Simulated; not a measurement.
# O_i (void) (−2) in a 72-atom cell of AlN (P6_3mc), part 2 of 2

How does the lattice of AlN (P6_3mc) respond to O_i (void) at charge −2, and which states lie at the filling edge? The model is a cell of 72 host atoms with 1 O put in.

Plane-wave PAW DFT, r2SCAN; relaxation and single points of a defect supercell at fixed charge in a uniform background.

So far: The starting structure; Relaxation, r2SCAN.

### 2. Relaxation, r2SCAN (continued)

Level of this step: plane-wave PAW DFT, r2SCAN; relaxation of all atoms of a defect supercell at fixed charge in a uniform background; PAW set soft_1.

Step by step:

```
step  energy less that of the first step (eV)  largest force component (eV/Å)
   1                                   0.0000                          6.3804
   2                                  -6.1854                          2.1596
   3                                  -7.2718                          1.6911
   4                                  -7.5223                          0.4210
   5                                  -7.5519                          0.0834
   6                                  -7.5518                          0.0635
   7                                  -7.5519                          0.0834
   8                                  -7.5519                          0.0629
   9                                  -7.5541                          0.0483
  10                                  -7.5543                          0.0197
  11                                  -7.5543                          0.0196
```

Relaxation step 6 was tried and not accepted.

The atoms that moved most (Å, from the sites as typed, ahead of the random displacement, the mean shift of all atoms taken out):

```
atom      dx      dy      dz  length
 O73   0.000   0.002  -0.236   0.236
 N67   0.112   0.066   0.145   0.194
 N35  -0.003  -0.129   0.144   0.193
 N43  -0.114   0.065   0.138   0.190
 N68   0.003   0.132  -0.126   0.182
 N36  -0.112  -0.067  -0.125   0.180
 N60   0.113  -0.066  -0.123   0.180
Al33  -0.001   0.142   0.053   0.152
```

The largest force component ends at 0.0196 eV/Å, within the tolerance of 0.02 eV/Å. The energy fell by 7.55 eV, counted from the randomly displaced start.

Neighbours of O73 at the end:

```
atom  distance (Å)
Al41         1.779
Al65         1.780
Al33         1.781
 N43         2.335
 N67         2.338
 N35         2.339
 N68         2.396
 N60         2.396
 N36         2.397
```

### 3. Levels and charges at this geometry

Defect states can disperse in a cell of this size, so the energy is taken again at a 2×2×2 shifted mesh, on the relaxed structure. This run also reports how far each state near the gap is spread.

The sampling is now a 2×2×2 shifted mesh.

Contents of qm2.point/input.yaml:

```yaml
crystal:
  checkpoint: "../qm2.relax.run"
  host: checkpoint
total_charge: -2
basis:
  ecutwfc: 500
  xc_grid: 2
hamiltonian:
  xc: r2scan
  pseudopotentials: { kind: paw, paw: { folder: soft_1 } }
kpoints:
  mp_grid: { grid: [2, 2, 2], shift: [0.5, 0.5, 0.5] }
scf:
  occupations: { method: fermi_dirac, width: 0.01 }
  max_iter: 60
output:
  forces: true
  eigenvalues: true
  charged_corrections:
    epsilon: [4.49, 4.49, 4.72]
    static_epsilon: [8.15, 8.15, 9.65]
    defect_position: [0.666667, 0.666667, 0.345]
  eigenstates: { localisation: true }
  populations: true
  band_densities: [{ bands: [v1, v1] }, { bands: [c1, c1] }]
  write_density: true
  write_potential: true
  volumetric_format: npy
checkpoint:
  read: "../qm2.relax.run"
  write: "../qm2.point.run"
  compress: false
  write_wavefunctions: false
  write_every: 100000
```

The run is started by

```
dft run input.yaml --threads 4 --pin off --max-ram 7536MiB --backend cpu --events-out ev --progress --plain --runs-dir out
```

Numbers of over 12 decimals in the logs are rounded to 6 here.

Output:

```text
[...]
crystal.checkpoint: the structure is that of <dir>, a `relax` run, at its step 11: its result, under r2scan at a charge of -2 e; 73 atoms read, 0 with a starting moment; crystal.structure_sha256 for this input is
[...]
Crystal: 73 atoms, lattice volume = 748.907 Å³
Basis set: ecut = 500 eV, 18913 PW (Γ), exchange–correlation on 144×144×150 points (8 copies of the dense FFT grid, shifted against one another)
Bands: 221, of which v1, the nominal top of the filled ones, is band 148 counted from 1 (147 counted from 0)
Symmetry: 1 space group operations
[...]
k-points: 4 of 8 (time reversal used)
[...]
SCF iter   6: F=-33971.432473 eV  HF=-33971.432473 eV  |F-HF|=9.28e-9  |Δ(HF+E_count)|=   2.17e-7  Δρ=2.60e-6  dr2=3.52e-8  dr2_τ=3.91e-9  ethr=3.38e-11  ⟨swp⟩=12.8  Hψ=6221  notcnv=0
SCF 1 converged in 6 iterations: F = -33971.432473 eV  dr2 = 3.52e-8
[...]
SCF converged after 6 iterations
Free energy (F): -33971.432473 eV
[...]
Internal energy: -33971.432473 eV  (E = F + TS)
E sigma→0 (E₀):  -33971.432473 eV
Fermi energy:    10.361542 eV
[...]
--- Forces (eV/Å), atoms counted from 1 ---
  atom   1  Al     0.02610719    -0.01806495    -0.02202110
  atom   2  Al    -0.02371842     0.01608406    -0.02286437
  [... 30 atoms left out ...]
  atom  33  Al     0.02311633    -0.02691251    -0.02222733
  atom  34  Al    -0.03863711     0.01966300    -0.02132640
  atom  35  N      0.04128803     0.01741476    -0.00514404
  [... 5 atoms left out ...]
  atom  41  Al    -0.02154591     0.01061687    -0.02651282
  [... 1 atom left out ...]
  atom  43  N      0.01367907    -0.01185871     0.06045739
  [... 14 atoms left out ...]
  atom  58  Al    -0.01844942     0.01143618    -0.01957201
  [... 6 atoms left out ...]
  atom  65  Al     0.03209596    -0.00942918    -0.01966269
  atom  66  Al    -0.03259811     0.03165915    -0.01385367
  atom  67  N      0.00955028    -0.03930182    -0.00549828
  [... 5 atoms left out ...]
  atom  73  O      0.02371433    -0.02685619     0.01473154
  max |Σ_I F_I| component: 2.69e-2 eV/Å
[...]
F Makov-Payne    = n/a  (the rows are of the electrons' constant alone; dft place-levels tells what screens the charge)
[...]
--- Band table (eV) ---
[...]
[... further k-points left out ...]
--- Löwdin populations: 73 sites ---
  site symbol       q [e]
     0     Al      1.8822
     1     Al      1.8782
  [... 30 atoms left out ...]
    32     Al      1.8565
    33     Al      1.8699
    34      N      6.0743
  [... 5 atoms left out ...]
    40     Al      1.8561
  [... 1 atom left out ...]
    42      N      6.0741
  [... 14 atoms left out ...]
    57     Al      1.8699
  [... 6 atoms left out ...]
    64     Al      1.8564
    65     Al      1.8699
    66      N      6.0743
  [... 5 atoms left out ...]
    72      O      6.9376
  spilling = 0.008738 (of n_electrons = 296.000000)
--- Band densities, each state counted as filled ---
  window                                       electrons  max residual (eV)  cut levels
  bands: [v1, v1]                               2.000000             1.2e-9           0
  bands: [c1, c1]                               2.000000             7.1e-5           0
```

The job ended after 99 s (4 threads of Arm Neoverse V1, shared host; peak memory 4 GiB; 6.2 min of CPU time).

Reading the cycles: dr2 is the Hartree energy of the density residual (eV), the measure of convergence; HF is the Harris–Foulkes estimate of the energy, which meets the free energy F at convergence.

Under r2SCAN at a 2×2×2 shifted mesh the largest force component on this structure is 0.06 eV/Å.

From eigenstates.tsv, first k-point; energies on the run's zero. The participation number counts the atoms that a state is spread over, of 73; bands count from 0.

```
spin  band  energy (eV)  occupation  participation  largest share on  share
both   142        6.746        2.00           34.1               N28   0.07
both   143        6.860        2.00           25.8               N36   0.09
both   144        6.907        2.00           23.4               N44   0.11
both   145        7.652        2.00            6.8               O73   0.32
both   146        7.742        2.00            6.9               O73   0.30
both   147        8.203        2.00            5.0               O73   0.41
both   148       12.923        0.00           68.1              Al54   0.02
both   149       12.970        0.00           63.7              Al18   0.03
both   150       13.017        0.00           65.0               Al6   0.03
both   151       13.180        0.00           65.5              Al14   0.03
both   152       13.265        0.00           66.2               Al5   0.03
```

Under r2SCAN at the first k-point of a 2×2×2 shifted mesh, the highest filled state is spread over 5 of 73 atoms, and the lowest empty one, 4.72 eV above it, is spread over 68 of 73 atoms.

Löwdin populations of the atoms near the centre, and their excess over far atoms of the same element, which can also hold differences between inequivalent host sites (the log counts sites from 0):

```
atom  distance from the centre (Å)  electrons  excess
 O73                          0.23      6.938       -
Al41                          1.87      1.856  -0.023
Al33                          1.88      1.856  -0.023
Al65                          1.88      1.856  -0.023
 N43                          2.21      6.074  -0.010
 N67                          2.22      6.074  -0.010
 N35                          2.22      6.074  -0.010
Al66                          2.32      1.870  -0.010
```

Smooth density of the highest filled band in the ac plane at fractional y = 0.667, through the centre, with atoms of O within 0.45 Å of it.

Ten steps, logarithmic in the rise over the least value, from '_' (0.0 Å⁻³) to '@' (1.5 Å⁻³), each cell a mean:
```
____________________________________________________
____________________________________________________
____________________________________________________
____________________________________________________
____________________________________________________
____________________________________________________
____________________________________________________
____________________________________________________
____________________________________________________
____________________________________________________
____________________________________________________
____________________________________________________
__________________________..______..______..________
__________________________..__..--==--..____________
______________________________--**%%##==____________
______________________________::##@@%%--____________
______________________________..**@@##::____________
______________________________::**%%##--____________
________________________....__..--==--::__....______
__________________________..______..______..________
____________________________________________________
____________________________________________________
____________________________________________________
____________________________________________________
```
Columns run along a (9.3 Å), rows up along c (10.0 Å). Atoms in or near the plane, at fractional coordinates: O at (0.67, 0.32).

Smooth density of the lowest empty band in the ac plane at fractional y = 0.667, through the centre, with atoms of O within 0.45 Å of it.

Ten steps, logarithmic in the rise over the least value, from '_' (0.10 × 1e-3 Å⁻³) to '@' (9.75 × 1e-3 Å⁻³), each cell a mean:
```
##**++==**++++**######++++++++++********====--++**##
##**==++****++++****++====++++==++++++==--==----++**
%%####********##%%%%##****++++====++====::----++####
@@@@%%%%%%%%%%@@@@@@@@%%##**++==++++++======**##%%@@
@@@@@@%%%%%%@@@@@@@@@@%%##++==++++++++++++++**%%@@@@
@@@@%%######%%@@@@@@@@##++----==++++++++====++##%%@@
%%##****##****##%%%%##++========++++++++==++==++##%%
**++==**##++==++**##**----======++**++++++**++==++**
**++++++**++++**####**++==--==++**##**********++****
####********####%%%%####**++**##########********####
######**++**##%%%%%%%%####****##########********####
####**++==++**####%%####**++++****####**++--==****##
**++++++++++++******++==--==----==++====::--====++**
**++++**####++++++**++++++++==::____..__..------++++
########%%################**++..::----....--++**####
%%%%%%%%%%%%%%%%%%%%@@%%%%##==::**%%##==--++##%%%%%%
@@%%%%%%%%%%@@@@@@@@@@%%%%**--::**%%##++--++##%%@@@@
%%%%########%%%%%%%%%%##**--....::::--::::==##%%%%%%
****++++**++++**####**++----::......____..--++****##
++====++**++--==++++==::::--::::--==------------==++
**++++++++++++******++==--::--++++**++++++++++++****
%%####******##########**++++****########******####%%
%%%%##**++**##%%%%%%%%####**##############**####%%%%
%%%%##++==++**##%%%%%%####****##########**++++##%%%%
```
Columns run along a (9.3 Å), rows up along c (10.0 Å). Atoms in or near the plane, at fractional coordinates: O at (0.67, 0.32).

Electrostatic potential energy in the ac plane at fractional y = 0.667, through the centre, with atoms of O within 0.45 Å of it. With pseudopotentials it is smooth inside the atoms' cores, unlike the true potential.

Ten even steps from '0' (-2 eV) to '9' (12 eV), each cell a mean:
```
98631368987521478987411578
99865689999755689998755789
99987899999887899999888899
99876788999877889999877889
88643367888644578887644678
87520157887510368887411468
98641368888521368987411478
99865689999755689998755789
99988899999988899999888899
99877789999877789998877899
88753468898643578887534688
87520157888510257876201478
98630268998621368987411589
99865589999865689998756799
99987899999988895348888899
99877789999876750003766899
98753468898631330002412578
98620157898510043225100478
98741368999631268987312589
99865689999875689998766899
99988899999988899999988999
99877789999988899999888899
88753468888654678887645688
87620257887411368887411478
```
Columns run along a (9.3 Å; values clipped at the 3rd and 97th percentile), rows up along c (10.0 Å). Atoms in or near the plane, at fractional coordinates: O at (0.67, 0.32).

From the caveats of place-levels on the r2SCAN run of this state at a 2×2×2 shifted mesh, each cut to its opening words:

- charge −2: it parts from the run at its places by a charge that spreads by about 1.8 Å along one vector (1.4 Å or more is wide), by its potential at epsilon [4.49, 4.49, [...]
- charge −2: its displacements don't fall off away from the defect: farther atoms stand 0.039 Å off the host's places

### 4. What came out

```
charge                                                                 : −2
total moment                                                           : none, the run has no spin polarisation
energy gained in the first finished relaxation of this state as set up : 7.55 eV, from the start as set up
largest displacement from the places given at the start                : 0.24 Å
neighbours of O73                                                      : Al 1.78, Al 1.78, Al 1.78, N 2.34, N 2.34, N 2.34, N 2.40, N 2.40, N 2.40 Å
highest filled state at the first k-point                              : spread over 5 of 73 atoms
lowest empty state at the first k-point                                : 4.72 eV above it, spread over 68 of 73 atoms
```

In words: At charge −2 the cell relaxes by 7.55 eV from its start (a figure that depends in part on that start) in its first finished relaxation; after the last one (r2SCAN) atoms stand up to 0.24 Å from the places given at the start; at the first k-point the highest filled state is spread over 5 of 73 atoms and the lowest empty one lies 4.72 eV above it. place-levels (r2SCAN) holds charge −2 at 0 μB, and puts (−1/−2) at 2.01 eV (no change of the lowest state) above the valence top, with a gap of 4.88 eV. The energy fell by 7.554 eV from the randomly displaced start; against the sites as typed, O73 ends farthest off, by 0.24 Å, once the mean shift is taken out. Against a neutral run at the same places, place-levels reads the difference in charge as wide (1.77 Å where it is widest against the cell, wide from 1.40 Å); the carrier so read can be that of either run. What this leaves open: r2SCAN makes the gap too small and tends to spread out bound carriers.

[Logs are printed without paths, hosts, clocks, repeated set-up lines and the standing remarks that a program may print on its own settings, such as how far it seeks lower states.]

[Hosts, paths, dates, database ids (printed as entryN), source tags and the programs' standing remarks are cut or masked in the printed files.]

[A defect's name tells the site on which it was built; relaxed atoms can leave that site.]

[For some hosts the program warned that the k-mesh of the response run may be too coarse for force constants and the static dielectric constant; such warnings are not shown here.]
